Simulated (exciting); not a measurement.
# Core excitons at the O K edge of KClO3

Aim: the O K absorption edge of KClO3 with the electron–hole interaction treated explicitly, and what each term of the kernel does.

Main program and level: exciting sodium; X-ray absorption, core-level Bethe-Salpeter equation, exchange and statically screened direct term, Tamm-Dancoff, all-electron LAPW+lo PBEsol.

### 1. The starting structure

The structure is trigonal, space group R3m (No. 160). The conventional cell has a = 5.824 Å, b = 5.824 Å, c = 9.105 Å, α = 90.00°, β = 90.00°, γ = 120.00°. Nearest to K lie 9 O at 2.92 to 3.06 Å. Nearest to Cl lie 3 O at 1.51 Å. O has 1 Cl at 1.51 Å and 3 K at 2.92 to 3.06 Å nearest. Farther neighbours and most contacts between anions are not listed.

Structure file:

```
K Cl O
1.0
     2.91201    1.68125    3.03490
    -2.91201    1.68125    3.03490
     0.00000   -3.36250    3.03490
K Cl O
1 1 3
Direct
  0.98146 0.98146 0.98146
  0.48914 0.48914 0.48914
  0.41275 0.41275 0.82886
  0.41275 0.82886 0.41275
  0.82886 0.41275 0.41275
```

Differences between curves are given as r.m.s. difference over r.m.s. height.

### 2. Ground state

The species files are the program's own, with muffin-tin radii set in the input.

The input, input.xml:

```
<input>
  <title>KClO3</title>
  <structure speciespath="." autormt="false" epslat="1.0e-5">
    <crystal>
      <basevect>5.5028979691 3.1770996238 5.7351362421</basevect>
      <basevect>-5.5028979691 3.1770996238 5.7351362421</basevect>
      <basevect>0.0000000000 -6.3541992476 5.7351362421</basevect>
    </crystal>
    <species speciesfile="K.xml" rmt="2.100">
      <atom coord="0.9814630000 0.9814630000 0.9814630000"/>
    </species>
    <species speciesfile="Cl.xml" rmt="1.384">
      <atom coord="0.4891360000 0.4891360000 0.4891360000"/>
    </species>
    <species speciesfile="O.xml" rmt="1.384">
      <atom coord="0.4127520000 0.4127520000 0.8288610000"/>
      <atom coord="0.4127520000 0.8288610000 0.4127520000"/>
      <atom coord="0.8288610000 0.4127520000 0.4127520000"/>
    </species>
  </structure>
  <groundstate do="fromscratch" xctype="GGA_PBE_SOL" ngridk="3 3 3" rgkmax="7" gmaxvr="14" nempty="8" swidth="0.001" maxscl="100" epsengy="1e-5"/>
</input>
```

Started as:

```
> OMP_NUM_THREADS=1 mpirun -n 2 exciting
```

Log:

```text
EXCITING SODIUM started
********************************************************************************
* Ground-state run starting from atomic densities                              *
********************************************************************************
+ Starting initialization                                                      +
 Lattice vectors (cartesian) :
      5.5028979691      3.1770996238      5.7351362421
     -5.5028979691      3.1770996238      5.7351362421
      0.0000000000     -6.3541992476      5.7351362421
 Reciprocal lattice vectors (cartesian) :
      0.5708978562      0.3296080310      0.3651866345
     -0.5708978562      0.3296080310      0.3651866345
     -0.0000000000     -0.6592160619      0.3651866345
 Unit cell volume                           :     601.6130986028
 Brillouin zone volume                      :       0.4123085319
 Species :    1 (K)
     parameters loaded from                 :    K.xml
     name                                   :    potassium
     nuclear charge                         :     -19.00000000
     electronic charge                      :      19.00000000
     atomic mass                            :   71271.84085000
     muffin-tin radius                      :       2.10000000
     # of radial points in muffin-tin       :     350
     atomic positions (lattice) :
       1 :   0.00000000  0.00000000  0.00000000
 Species :    2 (Cl)
     parameters loaded from                 :    Cl.xml
     name                                   :    chlorine
     nuclear charge                         :     -17.00000000
     electronic charge                      :      17.00000000
     atomic mass                            :   64626.31859000
     muffin-tin radius                      :       1.38400000
     # of radial points in muffin-tin       :     300
     atomic positions (lattice) :
       1 :   0.50767300  0.50767300  0.50767300
 Species :    3 (O)
     parameters loaded from                 :    O.xml
     name                                   :    oxygen
     nuclear charge                         :      -8.00000000
     electronic charge                      :       8.00000000
     atomic mass                            :   29165.12203000
     muffin-tin radius                      :       1.38400000
     # of radial points in muffin-tin       :     250
     atomic positions (lattice) :
       1 :   0.43128900  0.43128900  0.84739800
       2 :   0.43128900  0.84739800  0.43128900
       3 :   0.84739800  0.43128900  0.43128900
 Total number of atoms per unit cell        :       5
 Spin treatment                             :    spin-unpolarised
 Number of Bravais lattice symmetries       :      12
 Number of crystal symmetries               :       6
 k-point grid                               :       3    3    3
 Total number of k-points                   :      10
 k-point set is reduced with crystal symmetries
 R^MT_min * |G+k|_max (rgkmax)              :       7.00000000
 Species with R^MT_min                      :       2 (Cl)
 Maximum |G+k| for APW functions            :       5.05780347
 Maximum |G| for potential and density      :      14.00000000
 G-vector grid sizes                        :      40    40    40
 Total number of G-vectors                  :   27829
 Maximum angular momentum used for
     APW functions                          :       8
     computing H and O matrix elements      :       8
     potential and density                  :       8
     inner part of muffin-tin               :       2
 Total nuclear charge                       :     -60.00000000
 Total electronic charge                    :      60.00000000
 Total core charge                          :      26.00000000
 Total valence charge                       :      34.00000000
 Number of empty states                     :       8
 Total number of valence states             :      26
 Maximum Hamiltonian size                   :    1359
 Maximum number of plane-waves              :    1335
 Total number of local-orbitals             :      24
 Exchange-correlation type                  :      22
     PBEsol, Phys. Rev. Lett. 100, 136406 (2008)
     Generalised gradient approximation (GGA)
 Smearing scheme                            :    Gaussian
 Smearing width                             :       0.00100000
 Using multisecant Broyden potential mixing
+ Ending initialization                                                        +
********************************************************************************
* Groundstate module started                                                   *
********************************************************************************
 Output level for this task is set to normal
+ Self-consistent loop started                                                 +
 Density and potential initialised from atomic data
+ SCF iteration number :    1                                                  +
 Total energy                               :     -1287.64610892
 _______________________________________________________________
 Fermi energy                               :         0.10170477
 Kinetic energy                             :      1293.62839445
 Coulomb energy                             :     -2495.81772271
 Exchange energy                            :       -82.81859372
 Correlation energy                         :        -2.63818693
 DOS at Fermi energy (states/Ha/cell)       :         0.00000000
 Electron charges :
     core                                   :        26.00000000
     core leakage                           :         0.00654473
     valence                                :        34.00000000
     interstitial                           :        10.21866901
     charge in muffin-tin spheres :
                  atom     1     K          :        17.09486012
                  atom     2    Cl          :        12.06076668
                  atom     3     O          :         6.87523473
                  atom     4     O          :         6.87523473
                  atom     5     O          :         6.87523473
     total charge in muffin-tins            :        49.78133099
     total charge                           :        60.00000000
 Estimated fundamental gap                  :         0.22725295
        valence-band maximum at    9      0.6667  0.6667  0.3333
     conduction-band minimum at    1      0.0000  0.0000  0.0000
[... further iterations ...]
| Convergence targets achieved. Performing final SCF iteration                 +
 Total energy                               :     -1287.10596361
 _______________________________________________________________
 Fermi energy                               :         0.12870323
 Kinetic energy                             :      1292.50241891
 Coulomb energy                             :     -2494.62971039
 Exchange energy                            :       -82.33675144
 Correlation energy                         :        -2.64192069
 DOS at Fermi energy (states/Ha/cell)       :         0.00000000
 Electron charges :
     core                                   :        26.00000000
     core leakage                           :         0.00631319
     valence                                :        34.00000000
     interstitial                           :        10.98155966
     charge in muffin-tin spheres :
                  atom     1     K          :        17.12865424
                  atom     2    Cl          :        12.47718377
                  atom     3     O          :         6.47086745
                  atom     4     O          :         6.47086745
                  atom     5     O          :         6.47086745
     total charge in muffin-tins            :        49.01844034
     total charge                           :        60.00000000
 Estimated fundamental gap                  :         0.20497872
        valence-band maximum at    9      0.6667  0.6667  0.3333
     conduction-band minimum at    8      0.6667  0.3333  0.3333
+ Self-consistent loop stopped                                                 +
 STATE.OUT is written
********************************************************************************
* Groundstate module stopped                                                   *
********************************************************************************
 Total time spent (seconds)                 :       272.76
| EXCITING SODIUM stopped                                                      =
```

Elapsed: 4.6 min, on 2 MPI ranks of Arm Neoverse V1, shared host.

The mesh shows a gap of 5.58 eV. Core levels (Dirac, from the valence top):

| atom | level | energy (eV) |
| --- | --- | --- |
| K | 1s1/2 | -3508.9 |
| K | 2s1/2 | -344.9 |
| K | 2p1/2 | -273.9 |
| K | 2p3/2 | -271.0 |
| Cl | 1s1/2 | -2745.1 |
| Cl | 2s1/2 | -249.8 |
| Cl | 2p1/2 | -190.3 |
| Cl | 2p3/2 | -188.6 |
| O | 1s1/2 | -503.0 |

### 3. A richer basis for the empty states

Each species file gets more local orbitals, built from u and its energy derivative at 0.15 Ha and u at 0.9 Ha.

input.xml is that of step 2.

The input, SPECIES.xml, added lines:

```
<lo l="L">  <!-- L = 0, 1, 2 -->
  <wf matchingOrder="0" trialEnergy="0.1500" searchE="false"/>
  <wf matchingOrder="1" trialEnergy="0.1500" searchE="false"/>
  <wf matchingOrder="0" trialEnergy="0.9000" searchE="false"/>
</lo>
```

Started as:

```
> OMP_NUM_THREADS=1 mpirun -n 2 exciting
```

Log:

```text
EXCITING SODIUM started
********************************************************************************
* Ground-state run starting from atomic densities                              *
********************************************************************************
+ Starting initialization                                                      +
[... lattice and species ...]
 Spin treatment                             :    spin-unpolarised
 Number of Bravais lattice symmetries       :      12
[...]
valence-band maximum at    9      0.6667  0.6667  0.3333
     conduction-band minimum at    8      0.6667  0.3333  0.3333
+ Self-consistent loop stopped                                                 +
 STATE.OUT is written
********************************************************************************
* Groundstate module stopped                                                   *
********************************************************************************
 Total time spent (seconds)                 :       294.86
| EXCITING SODIUM stopped                                                      =
[key lines of the parts left out:]
Total energy                               :     -1287.10851254
Fermi energy                               :         0.12929143
```

Run time: 4.9 min. Hardware: 2 MPI ranks.

Against the first ground state the total energy moves by -14 meV an atom and the gap by 0.00 eV.

(Part 1 of 3 ends here.)

[Banner, clock and machine lines of the logs are left out without a mark of their own.]

[Logs are printed without paths, hosts, clocks, repeated set-up lines and the standing remarks that a program may print on its own settings, such as how far it seeks lower states.]

[Hosts, paths, dates, database ids (printed as entryN), source tags and the programs' standing remarks are cut or masked in the printed files.]
